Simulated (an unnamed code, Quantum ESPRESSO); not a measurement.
## TePb: heat capacity C_V against temperature, fitted and tested on a withheld row

System: TePb, 1 Te and 1 Pb in the cell, space group Fm-3m. Cell as run: a = 4.512, b = 4.512, c = 4.512 Å, angles 60.0, 60.0, 60.0°, 2 atoms.

Method: DFT LDA, scalar-relativistic, plane waves, PseudoDojo norm-conserving pseudopotentials (Quantum ESPRESSO 7.5). Settings shared by all rows: cutoff 82 Ry, 6×6×6 k-mesh, fixed occupations, 2×2×2 q-mesh, acoustic sum rule “simple”, DOS mesh 12×12×12. These are harmonic frequencies at zero temperature: anharmonic shifts and linewidths and thermal expansion are left out. Spin-orbit coupling is left out, which can matter for the heavy elements here. The unnamed code's log warns that force constants on this k mesh are to be taken as unconverged, an error that the frequencies of both programs share. The cutoff lies under the value recommended for these files.

Harmonic thermodynamic functions per atom, summed over the density of states scaled to three modes an atom; melting is ignored.

Computed values, one withheld:

```
temperature (K)  heat capacity C_V (J/mol-atom/K)
              0                              0.00
             50                             17.65
            100                             22.73
            200                             24.36
            300                                 ?
            400                             24.80
            500                             24.85
            600                             24.88
            700                             24.90
            800                             24.91
            900                             24.91
           1000                             24.92
```

**Question.** What heat capacity C_V should the row at temperature = 300 K hold? Fit a suitable law to the other rows.

**Law.** At high temperature the harmonic heat capacity approaches 3R as C_V = 3R (1 − Θ²/20T² + b/T⁴), a parabola in 1/T², with Θ the second-moment Debye temperature. Only rows above 0.85 × 3R are used. In symbols, C_V = c0 + c1 w + c2 w², w = 10⁴/T², with heat capacity C_V in J/mol-atom/K.

**Fit.** Least squares on 9 rows gives c0 = 24.9452, c1 = -2.3778 and c2 = 0.16253.

```
temperature (K)         w  computed     fit  computed − fit
            100         1     22.73  22.730           0.000
            200      0.25     24.36  24.361          -0.001
            400    0.0625     24.80  24.797           0.003
            500      0.04     24.85  24.850           0.000
            600  0.027778     24.88  24.879           0.001
            700  0.020408     24.90  24.897           0.003
            800  0.015625     24.91  24.908           0.002
            900  0.012346     24.91  24.916          -0.006
           1000      0.01     24.92  24.921          -0.001
```

The intercept, 24.95, stands against 3R = 24.94 J/(mol K). From the linear term, Θ = √(−20 × 10⁴ c1 / c0) = 138 K.

**Prediction.** At temperature = 300 K, w = 0.11111, so the law predicts 24.683 J/mol-atom/K. The computed value is 24.68 J/mol-atom/K, within one unit of its last digit of the prediction. The row lies between fitted rows, so this is an interpolation. The miss is of the size of the rounding of the printed values.

Measured cost of this study's runs, whether or not they are used above (LDA, TePb, 2 atoms, k-mesh 6×6×6, cutoff 82 Ry), on shared hosts:

| program | run | q-mesh | hardware | wall time |
| --- | --- | --- | --- | --- |
| Quantum ESPRESSO's pw.x | SCF | – | 4 MPI ranks of Arm Neoverse V1 | 10 s |
| Quantum ESPRESSO's ph.x | phonons by linear response | 2×2×2 | 4 MPI ranks of Arm Neoverse V1 | 15 min |
| Quantum ESPRESSO's matdyn.x | phonon density of states | 2×2×2 | 1 thread of Arm Neoverse V1 | 2 s |

Each time is that of one step. Some steps read the files of earlier runs, which need not all be listed here.

[Host names and launcher messages were left out of these logs when they were recorded.]

[Logs are printed without paths, hosts, clocks, repeated set-up lines and the standing remarks that a program may print on its own settings, such as how far it seeks lower states.]

[Hosts, paths, dates, database ids (printed as entryN), source tags and the programs' standing remarks are cut or masked in the printed files.]
